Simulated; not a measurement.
## Charge state +1 of Rb_Mg in MgF2 (P4_2/mnm)

How does the lattice of MgF2 (P4_2/mnm) respond to Rb_Mg at charge +1, and which states lie at the filling edge? The model is a cell of 72 host atoms with 1 Mg taken out and 1 Rb put in.

Calculated with an electronic-structure code; plane-wave PAW DFT, PBEsol; relaxation and single points of a defect supercell at fixed charge in a uniform background.

### Step 1. Starting point

The cell holds 72 atoms: 23 Mg, 48 F and 1 Rb. Cell: a = 9.279 Å, b = 9.279 Å, c = 9.191 Å, α = 90.0°, β = 90.0°, γ = 90.0°. It derives from MgF2 (space group P4_2/mnm). Nearest the centre at fractional (0.500, 0.500, 0.667): Rb68 at 0.00 Å, F15 at 1.99 Å, F71 at 1.99 Å, F28 at 2.00 Å, F54 at 2.00 Å, F34 at 2.00 Å, F48 at 2.00 Å, Mg62 at 3.06 Å. The cell carries charge +1.

The host's dielectric constants go in as inputs: (2.03, 2.03, 2.06) for the electrons alone, (5.73, 5.73, 4.84) with the ions, from a response run on this crystal (DFPT, PBEsol) at that run's own cell.

The cell's shortest repeat is 9.2 Å.

Spin is on, and the cell's moment is fixed at 2 μB.

### Step 2. Relaxation, PBEsol

Random displacements of about 0.05 Å break the site symmetry at the start, so that the relaxation can reach a distorted minimum if there is one. Forces are taken at one point at (¼, ¼, ¼). The cell holds 1 electron fewer than the neutral one, with a uniform background that keeps it neutral on the whole. The moment is locked at 2 μB to get this spin state; other moments, where tried, are runs of their own.

Input file qp1_M2.relax/input.yaml:

```yaml
crystal:
  lattice:
    - [9.27873723, 0.0, 0.0]
    - [0.0, 9.27873723, 0.0]
    - [0.0, 0.0, 9.19092355]
  atoms:
    - { symbol: Mg, position: [0.25, 0.25, 0.16666667] }
    - { symbol: Mg, position: [0.0, 0.0, 0.0] }
    - { symbol: F, position: [0.34826869, 0.34826869, 0.0] }
    - { symbol: F, position: [0.40173131, 0.09826869, 0.16666667] }
    - { symbol: F, position: [0.15173131, 0.15173131, 0.0] }
    - { symbol: F, position: [0.09826869, 0.40173131, 0.16666667] }
    - { symbol: Mg, position: [0.25, 0.25, 0.5] }
    - { symbol: Mg, position: [0.0, 0.0, 0.33333333] }
    - { symbol: F, position: [0.34826869, 0.34826869, 0.33333333] }
    - { symbol: F, position: [0.40173131, 0.09826869, 0.5] }
    - { symbol: F, position: [0.15173131, 0.15173131, 0.33333333] }
    - { symbol: F, position: [0.09826869, 0.40173131, 0.5] }
    - { symbol: Mg, position: [0.25, 0.25, 0.83333333] }
    - { symbol: Mg, position: [0.0, 0.0, 0.66666667] }
    - { symbol: F, position: [0.34826869, 0.34826869, 0.66666667] }
    - { symbol: F, position: [0.40173131, 0.09826869, 0.83333333] }
    - { symbol: F, position: [0.15173131, 0.15173131, 0.66666667] }
    - { symbol: F, position: [0.09826869, 0.40173131, 0.83333333] }
    - { symbol: Mg, position: [0.25, 0.75, 0.16666667] }
    - { symbol: Mg, position: [0.0, 0.5, 0.0] }
    - { symbol: F, position: [0.34826869, 0.84826869, 0.0] }
    - { symbol: F, position: [0.40173131, 0.59826869, 0.16666667] }
    - { symbol: F, position: [0.15173131, 0.65173131, 0.0] }
    - { symbol: F, position: [0.09826869, 0.90173131, 0.16666667] }
    - { symbol: Mg, position: [0.25, 0.75, 0.5] }
    - { symbol: Mg, position: [0.0, 0.5, 0.33333333] }
    - { symbol: F, position: [0.34826869, 0.84826869, 0.33333333] }
    - { symbol: F, position: [0.40173131, 0.59826869, 0.5] }
    - { symbol: F, position: [0.15173131, 0.65173131, 0.33333333] }
    - { symbol: F, position: [0.09826869, 0.90173131, 0.5] }
    - { symbol: Mg, position: [0.25, 0.75, 0.83333333] }
    - { symbol: Mg, position: [0.0, 0.5, 0.66666667] }
    - { symbol: F, position: [0.34826869, 0.84826869, 0.66666667] }
    - { symbol: F, position: [0.40173131, 0.59826869, 0.83333333] }
    - { symbol: F, position: [0.15173131, 0.65173131, 0.66666667] }
    - { symbol: F, position: [0.09826869, 0.90173131, 0.83333333] }
    - { symbol: Mg, position: [0.75, 0.25, 0.16666667] }
    - { symbol: Mg, position: [0.5, 0.0, 0.0] }
    - { symbol: F, position: [0.84826869, 0.34826869, 0.0] }
    - { symbol: F, position: [0.90173131, 0.09826869, 0.16666667] }
    - { symbol: F, position: [0.65173131, 0.15173131, 0.0] }
    - { symbol: F, position: [0.59826869, 0.40173131, 0.16666667] }
    - { symbol: Mg, position: [0.75, 0.25, 0.5] }
    - { symbol: Mg, position: [0.5, 0.0, 0.33333333] }
    - { symbol: F, position: [0.84826869, 0.34826869, 0.33333333] }
    - { symbol: F, position: [0.90173131, 0.09826869, 0.5] }
    - { symbol: F, position: [0.65173131, 0.15173131, 0.33333333] }
    - { symbol: F, position: [0.59826869, 0.40173131, 0.5] }
    - { symbol: Mg, position: [0.75, 0.25, 0.83333333] }
    - { symbol: Mg, position: [0.5, 0.0, 0.66666667] }
    - { symbol: F, position: [0.84826869, 0.34826869, 0.66666667] }
    - { symbol: F, position: [0.90173131, 0.09826869, 0.83333333] }
    - { symbol: F, position: [0.65173131, 0.15173131, 0.66666667] }
    - { symbol: F, position: [0.59826869, 0.40173131, 0.83333333] }
    - { symbol: Mg, position: [0.75, 0.75, 0.16666667] }
    - { symbol: Mg, position: [0.5, 0.5, 0.0] }
    - { symbol: F, position: [0.84826869, 0.84826869, 0.0] }
    - { symbol: F, position: [0.90173131, 0.59826869, 0.16666667] }
    - { symbol: F, position: [0.65173131, 0.65173131, 0.0] }
    - { symbol: F, position: [0.59826869, 0.90173131, 0.16666667] }
    - { symbol: Mg, position: [0.75, 0.75, 0.5] }
    - { symbol: Mg, position: [0.5, 0.5, 0.33333333] }
    - { symbol: F, position: [0.84826869, 0.84826869, 0.33333333] }
    - { symbol: F, position: [0.90173131, 0.59826869, 0.5] }
    - { symbol: F, position: [0.65173131, 0.65173131, 0.33333333] }
    - { symbol: F, position: [0.59826869, 0.90173131, 0.5] }
    - { symbol: Mg, position: [0.75, 0.75, 0.83333333] }
    - { symbol: Rb, position: [0.5, 0.5, 0.66666667] }
    - { symbol: F, position: [0.84826869, 0.84826869, 0.66666667] }
    - { symbol: F, position: [0.90173131, 0.59826869, 0.83333333] }
    - { symbol: F, position: [0.65173131, 0.65173131, 0.66666667] }
    - { symbol: F, position: [0.59826869, 0.90173131, 0.83333333] }
  host:
    repeats: [2, 2, 3]
    atoms:
      - { symbol: Mg, position: [0.5, 0.5, 0.5] }
      - { symbol: Mg, position: [0.0, 0.0, 0.0] }
      - { symbol: F, position: [0.69653738, 0.69653738, 0.0] }
      - { symbol: F, position: [0.80346262, 0.19653738, 0.5] }
      - { symbol: F, position: [0.30346262, 0.30346262, 0.0] }
      - { symbol: F, position: [0.19653738, 0.80346262, 0.5] }
total_charge: 1
basis:
  ecutwfc: 420
  xc_grid: 2
hamiltonian:
  xc: pbesol
  pseudopotentials: { kind: paw, paw: { folder: soft_1 }, xc_functional: pbe }
kpoints:
  mp_grid: { grid: [1, 1, 1], shift: [0.25, 0.25, 0.25] }
magnetization:
  spin_polarized: true
  initial_magnetization: 2
  spin_locking: { lock_magnetization: hard }
scf:
  occupations: { method: fixed }
  max_iter: 80
output:
  forces: true
  charged_corrections:
    epsilon: [2.03, 2.03, 2.06]
    static_epsilon: [5.73, 5.73, 4.84]
    defect_position: [0.5, 0.5, 0.666667]
relax:
  f_tol: 0.02
  max_steps: 80
  random_displacement: { amplitude: 0.05, seed: 862 }
checkpoint:
  write: "../qp1_M2.relax.run"
  compress: false
  write_wavefunctions: true
  write_every: 100000
```

Started as:

```console
$ dft run input.yaml --threads 4 --pin off --max-ram 15073MiB --backend cpu --events-out ev --progress --plain --runs-dir out
```

Numbers of over 12 decimals in the logs are rounded to 6 here.

What it wrote:

```text
[... repeated set-up lines and file paths are left out, and long positions are rounded to six places ...]
Engine: dft, aarch64-unknown-linux-gnu
Pseudopotentials: kind: paw
Pseudopotential: Mg, paw, valence charge 10, recommended cutoff 420 eV (normal), soft_1/Mg.paw
Pseudopotential: F, paw, valence charge 7, recommended cutoff 420 eV (normal), soft_1/F.paw
Pseudopotential: Rb, paw, valence charge 9, recommended cutoff 420 eV (normal), soft_1/Rb.paw
Functional definition: PBEsol
  exchange = pbesol_x
  correlation = pbesol_c
Crystal: 72 atoms, lattice volume = 791.292 Å³
Basis set: ecut = 420 eV, 15483 PW (Γ), exchange–correlation on 128×128×128 points (8 copies of the dense FFT grid, shifted against one another)
Bands: 360, of which v1, the nominal top of the filled ones, is band 287 counted from 1 (286 counted from 0)
Symmetry: 1 space group operations
k-points: 1
Non-local potential: Mg, projectors of the file, l = 0: 3, l = 1: 2, l = 2: 1
Non-local potential: F, projectors of the file, l = 0: 2, l = 1: 2, l = 2: 1
Non-local potential: Rb, projectors of the file, l = 0: 3, l = 1: 2, l = 2: 2
PAW form: soft (Blöchl's): semilocal exchange-correlation on the pseudo side does not see the compensation charge
PAW frozen core: Mg, regenerated for the run's functional, and the local potential with it (the file was generated under x = pbe(κ = 0.804, μ = 0.219515), c = pbe(β = 0.066725))
PAW frozen core: F, regenerated for the run's functional, and the local potential with it (the file was generated under x = pbe(κ = 0.804, μ = 0.219515), c = pbe(β = 0.066725))
PAW frozen core: Rb, regenerated for the run's functional, and the local potential with it (the file was generated under x = pbe(κ = 0.804, μ = 0.219515), c = pbe(β = 0.066725))
PAW one-centre angular grid: Mg, 110 points (default); XC on 64 Gauss nodes
PAW one-centre angular grid: F, 110 points (default); XC on 64 Gauss nodes
PAW one-centre angular grid: Rb, 110 points (default); XC on 64 Gauss nodes
Initial density: superposition of atomic densities (chi_scale 0.1, normalization cell, long waves kept (reshape's long-wave potential 0.06 eV rms))
Starting moments: Σ|m| = 2 μB on 72 of 72 sites
Initial wavefunctions: pseudopotential atomic-orbital guess
Functional: x = pbesol(κ = 0.804, μ = 0.123457), c = pbesol(β = 0.046)
SCF iter   1: F=—  HF=-85752.160030 eV  |F-HF|=—  |Δ(HF+E_count)|=         —  Δρ=6.21e-2 (↑5.66e-2 ↓6.21e-2)  dr2=8.06e1  dr2_m=4.35e-1  M=2.000 μB ∫|m|=2.076 μB  β_m=0.30  ethr=3.10e-3  ⟨swp⟩=5.0  Hψ=2132  notcnv=0  defer=136
preconditioner: auto → Resta (q_TF=auto, 2.586 Å⁻¹)  ε∞=3.0  [insulator: Δε(μ)=0.048 eV  Ē_g=18.184 eV  n_scr=250 (ndim 8)  ℏωp=26.0 eV  f_vac=0.003  ε∞_Penn≈3.0]
spin=Collinear: Resta preconditioning applied to the charge; magnetization (m = ρ↑ − ρ↓) channel mixes plain (no charge-response kernel on spin).
SCF iter   2: F=—  HF=-85734.615678 eV  |F-HF|=—  |Δ(HF+E_count)|=    1.75e1  Δρ=4.04e-2 (↑3.36e-2 ↓4.04e-2)  dr2=3.10e1  dr2_m=9.11e-1  M=2.000 μB ∫|m|=2.156 μB  β_m=0.47  ethr=3.10e-3  ⟨swp⟩=2.5  Hψ=1304  notcnv=0  defer=140
SCF iter   3: F=—  HF=-85727.878214 eV  |F-HF|=—  |Δ(HF+E_count)|=    6.74e0  Δρ=2.87e-2 (↑1.61e-2 ↓2.87e-2)  dr2=1.38e1  dr2_m=6.13e-1  M=2.000 μB ∫|m|=2.121 μB  β_m=0.46  ethr=3.10e-3  ⟨swp⟩=3.0  Hψ=1215  notcnv=0  defer=141
SCF iter   4: F=—  HF=-85725.842726 eV  |F-HF|=—  |Δ(HF+E_count)|=    2.04e0  Δρ=1.04e-2 (↑6.17e-3 ↓1.04e-2)  dr2=2.07e0  dr2_m=1.12e-1  M=2.000 μB ∫|m|=2.117 μB  β_m=0.50  ethr=2.41e-3  ⟨swp⟩=2.0  Hψ=1160  notcnv=0  defer=140
SCF iter   5: F=—  HF=-85725.588263 eV  |F-HF|=—  |Δ(HF+E_count)|=   2.54e-1  Δρ=1.97e-2 (↑2.88e-3 ↓1.97e-2)  dr2=2.79e0  dr2_m=6.62e-1  M=2.000 μB ∫|m|=2.142 μB  β_m=0.46  ethr=3.61e-4  ⟨swp⟩=2.0  Hψ=1155  notcnv=0  defer=140
SCF iter   6: F=—  HF=-85725.525166 eV  |F-HF|=—  |Δ(HF+E_count)|=   6.31e-2  Δρ=7.88e-3 (↑2.66e-3 ↓7.88e-3)  dr2=5.93e-1  dr2_m=8.06e-2  M=2.000 μB ∫|m|=2.105 μB  β_m=0.43  ethr=3.61e-4  ⟨swp⟩=2.5  Hψ=973  notcnv=0  defer=142
SCF iter   7: F=—  HF=-85725.470026 eV  |F-HF|=—  |Δ(HF+E_count)|=   5.51e-2  Δρ=6.31e-3 (↑1.23e-3 ↓6.31e-3)  dr2=3.16e-1  dr2_m=6.42e-2  M=2.000 μB ∫|m|=2.102 μB  β_m=0.49  ethr=1.03e-4  ⟨swp⟩=2.0  Hψ=966  notcnv=0  defer=142
SCF iter   8: F=—  HF=-85725.451721 eV  |F-HF|=—  |Δ(HF+E_count)|=   1.83e-2  Δρ=4.74e-3 (↑5.39e-4 ↓4.74e-3)  dr2=1.51e-1  dr2_m=4.00e-2  M=2.000 μB ∫|m|=2.097 μB  β_m=0.53  ethr=5.50e-5  ⟨swp⟩=2.5  Hψ=733  notcnv=0  defer=142
SCF iter   9: F=—  HF=-85725.441230 eV  |F-HF|=—  |Δ(HF+E_count)|=   1.05e-2  Δρ=3.36e-3 (↑3.37e-4 ↓3.36e-3)  dr2=7.45e-2  dr2_m=2.09e-2  M=2.000 μB ∫|m|=2.095 μB  β_m=0.77  ethr=2.64e-5  ⟨swp⟩=2.5  Hψ=735  notcnv=0  defer=142
SCF iter  10: F=—  HF=-85725.472196 eV  |F-HF|=—  |Δ(HF+E_count)|=   3.10e-2  Δρ=1.85e-2 (↑2.34e-4 ↓1.85e-2)  dr2=2.13e0  dr2_m=6.23e-1  M=2.000 μB ∫|m|=2.134 μB  β_m=0.56  ethr=1.30e-5  ⟨swp⟩=2.5  Hψ=930  notcnv=0  defer=142  recentre
SCF iter  11: F=—  HF=-85725.440426 eV  |F-HF|=—  |Δ(HF+E_count)|=   3.18e-2  Δρ=3.03e-3 (↑1.25e-4 ↓3.03e-3)  dr2=5.94e-2  dr2_m=1.66e-2  M=2.000 μB ∫|m|=2.096 μB  β_m=0.49  ethr=1.30e-5  ⟨swp⟩=2.0  Hψ=876  notcnv=0  defer=142
[...]
relax step   6: F+E_penalty+E_count = -85730.06347039 eV  Δ(F+E_penalty+E_count) = -9.878e-3 eV  max|allowed force component| = 1.003e-1 eV/Å  Δτ_max = 0.0858 Å  (20 SCF iters, dr2 threshold 2.70e-6 eV, accepted)
relax step   7: F+E_penalty+E_count = -85730.05982095 eV  Δ(F+E_penalty+E_count) = +3.649e-3 eV  max|allowed force component| = 1.778e-1 eV/Å  Δτ_max = 0.1297 Å  (16 SCF iters, dr2 threshold 3.67e-6 eV, rejected (line search))
relax step   8: F+E_penalty+E_count = -85730.06928046 eV  Δ(F+E_penalty+E_count) = -5.810e-3 eV  max|allowed force component| = 2.611e-2 eV/Å  Δτ_max = 0.0620 Å  (21 SCF iters, accepted)
relax step   9: F+E_penalty+E_count = -85730.06977685 eV  Δ(F+E_penalty+E_count) = -4.964e-4 eV  max|allowed force component| = 2.252e-2 eV/Å  Δτ_max = 0.0153 Å  (17 SCF iters, accepted)
[...]
relax step  10: F+E_penalty+E_count = -85730.06999544 eV  Δ(F+E_penalty+E_count) = -2.186e-4 eV  max|allowed force component| = 9.135e-3 eV/Å  Δτ_max = 0.0128 Å  (14 SCF iters, accepted)
NSCF: frozen V_eff on 1 k-points
the band table was solved once a step of the walk had ended and its energy, with any forces and stress, was formed, with the checks that follow a solve (2976 applications of the Hamiltonian). They found nothing against the state; [...]
SCF converged after 14 iterations
Stability checked in part: among states of this total moment the steps that led to this state did not find it unstable. No probe was made; neither looks for a lower state of another moment (fixed_total_moment; see scf.lower_state_search)
Magnetization: 2.0000 μB (288.0000 up, 286.0000 down)
Absolute magnetization: 2.1299 μB (∫|ρ↑−ρ↓|, with the PAW one-centre terms)
Spin contamination: 0.0014 ħ² per cell (⟨S²⟩ above its minimum at these occupations)
Per-site moments (μB) at R_I (Å): [(-0.000141366, 0.817429), (-3.401320409664363e-5, 0.811943), (0.012334, 0.819577), [... 69 left out ...]
Free energy (F): -85730.069995 eV
Harris-Foulkes:  -85730.069995 eV  (|F-HF|=1.09e-9)
Internal energy: -85730.069995 eV  (E = F + TS)
E sigma→0 (E₀):  -85730.069995 eV
Fermi energy:    2.291687 (↑ 2.217327, ↓ 2.291687) eV
--- Per-component energies (eV) ---
  E_band       = -9518.702402
  E_kinetic    = 11352.735080
  E_local      = -65584.971064  (includes V_loc(G=0)·N_el)
  E_nonlocal   = 8883.575739
  E_hartree    = 22990.878610
  E_xc         = -4397.012762
  E_vxc        = -5649.305651  (∫ρ·V_xc dr)
  E_paw        = -18753.318728  (= ΣΔE_a)
  E_vpaw       = -4502.522095  (= ΣTr[D̂ρ^β])
  E_aug_tail   = 0.028678  (compensation charges beyond the density's cutoff)
  E_ewald      = -40225.500300
  E_core_change = 3.514752  (= ΣΔE_core)
  E_smearing   = -0.000000  (= −TS)
  E_closure    = -0.000000  (closes the sum)
  E_deformation_potential = 13.135688  (in the stress; not in F)
  Σ components = -85730.069995   (vs F -85730.069995, Δ=0.00e0)
--- Forces (eV/Å), atoms counted from 1 ---
  atom   1  Mg    -0.00242902     0.00191367     0.00066383
  atom   2  Mg    -0.00145218     0.00285040    -0.00125669
  [... 12 atoms left out ...]
  atom  15  F     -0.00019868     0.00031656     0.00274645
  [... 12 atoms left out ...]
  atom  28  F      0.00549228    -0.00347254     0.00567808
  [... 5 atoms left out ...]
  atom  34  F     -0.00314696    -0.00144854     0.00110027
  atom  35  F     -0.00091851     0.00199926    -0.00202945
  [... 12 atoms left out ...]
  atom  48  F      0.00481764    -0.00332808    -0.00169826
  [... 5 atoms left out ...]
  atom  54  F     -0.00329194    -0.00186201    -0.00247400
  [... 1 atom left out ...]
  atom  56  Mg     0.00411897     0.00687113     0.00087594
  [... 5 atoms left out ...]
  atom  62  Mg    -0.00316307     0.00268790     0.00034931
  [... 5 atoms left out ...]
  atom  68  Rb    -0.00172349    -0.00111437    -0.00081554
  [... 2 atoms left out ...]
  atom  71  F      0.00300881    -0.00148631     0.00037668
  [... 1 atom left out ...]
  max |Σ_I F_I| component: 3.51e-5 eV/Å
--- Charged-cell corrections in eV (Makov–Payne, q = +1.000 e, ε = [5.730, 5.730, 4.840]) ---
  F (periodic)     = -85730.069995  (uncorrected; the corrections below are reported, never added to it)
  E_corr1          = +0.406973  (monopole, q²α_M/2ε̄L, of the cell on which ε is isotropic)
  F Makov-Payne    = -85729.663023  (F + E_corr1; no measured alignment; for a localised charge, not one spread in a band: unchecked)
  no potential alignment in this run, which stands beside a crystal: run the host's input off dft write-host-input, and read the two finished runs by dft place-levels (neither reads a slab, a wire or a sheet, whose cell leaves a vacuum)
--- Band table (eV) ---
  k-point 0 ↑: bands = ["-68.1870", "-68.1732", "-68.1008", "-68.0848", [... 352 left out ...] "18.0255", "18.0776", "18.1054", "18.1660"]
  k-point 0 ↓: bands = ["-68.1876", "-68.1739", "-68.1010", "-68.0850", [... 352 left out ...] "18.0364", "18.0885", "18.1170", "18.1817"]
--- Relaxed structure (10 steps of the walk, 9 accepted, 0 SCFs on fresh bases) ---
  F+E_penalty+E_count = -85730.06999544 eV   max|allowed force component| = 9.135e-3 eV/Å
  atoms:
    - { symbol: Mg, position: [0.252513, 0.247059, 0.165970] }
    - { symbol: Mg, position: [-0.001476, 0.002127, 0.001909] }
    [... 12 atoms left out ...]
    - { symbol: F, position: [0.346255, 0.314228, 0.666412] }
    [... 12 atoms left out ...]
    - { symbol: F, position: [0.368573, 0.605698, 0.443190] }
    [... 5 atoms left out ...]
    - { symbol: F, position: [0.373384, 0.609951, 0.889689] }
    - { symbol: F, position: [0.158222, 0.650956, 0.666490] }
    [... 12 atoms left out ...]
    - { symbol: F, position: [0.603602, 0.392753, 0.475947] }
    [... 5 atoms left out ...]
    - { symbol: F, position: [0.607719, 0.396931, 0.856451] }
    [... 1 atom left out ...]
    - { symbol: Mg, position: [0.503762, 0.494800, 0.008153] }
    [... 5 atoms left out ...]
    - { symbol: Mg, position: [0.503358, 0.494681, 0.324613] }
    [... 5 atoms left out ...]
    - { symbol: Rb, position: [0.473695, 0.536700, 0.665952] }
    [... 2 atoms left out ...]
    - { symbol: F, position: [0.696479, 0.653800, 0.666435] }
    [... 1 atom left out ...]
```

Run time: 11 min. Hardware: 4 threads of Arm Neoverse V1, shared host; peak memory 3.2 GiB; 44 min of CPU time.

Relaxation path:

```
step  energy less that of the first step (eV)  largest force component (eV/Å)
   1                                   0.0000                          4.8127
   2                                  -3.2071                          2.1440
   3                                  -4.3726                          0.5838
   4                                  -4.5716                          0.2240
   5                                  -4.6148                          0.1354
   6                                  -4.6247                          0.1003
   7                                  -4.6210                          0.1778
   8                                  -4.6305                          0.0261
   9                                  -4.6310                          0.0225
  10                                  -4.6312                          0.0091
```

Relaxation step 7 was tried and not accepted.

The atoms that moved most (Å, from the sites as typed, ahead of the random displacement, the mean shift of all atoms taken out):

```
atom      dx      dy      dz  length
 F28  -0.311   0.068  -0.519   0.609
 F34  -0.266   0.107   0.521   0.595
Rb68  -0.247   0.339  -0.003   0.420
 F71   0.412   0.018   0.001   0.413
 F15  -0.022  -0.317   0.001   0.318
 F48   0.047  -0.085  -0.218   0.238
 F54   0.085  -0.046   0.216   0.236
Mg25  -0.113   0.110  -0.031   0.161
```

The largest force component ends at 0.0091 eV/Å, within the tolerance of 0.02 eV/Å. The energy fell by 4.63 eV, counted from the randomly displaced start.

Neighbours of Rb68 at the end:

```
atom  distance (Å)
 F71         2.335
 F28         2.357
 F34         2.357
 F15         2.379
 F48         2.507
 F54         2.509
 F33         3.012
 F35         3.113
```

(Part 1 of 2 ends here.)

[Logs are printed without paths, hosts, clocks, repeated set-up lines and the standing remarks that a program may print on its own settings, such as how far it seeks lower states.]

[Hosts, paths, dates, database ids (printed as entryN), source tags and the programs' standing remarks are cut or masked in the printed files.]

[A defect's name tells the site on which it was built; relaxed atoms can leave that site.]

[For some hosts the program warned that the k-mesh of the response run may be too coarse for force constants and the static dielectric constant; such warnings are not shown here.]
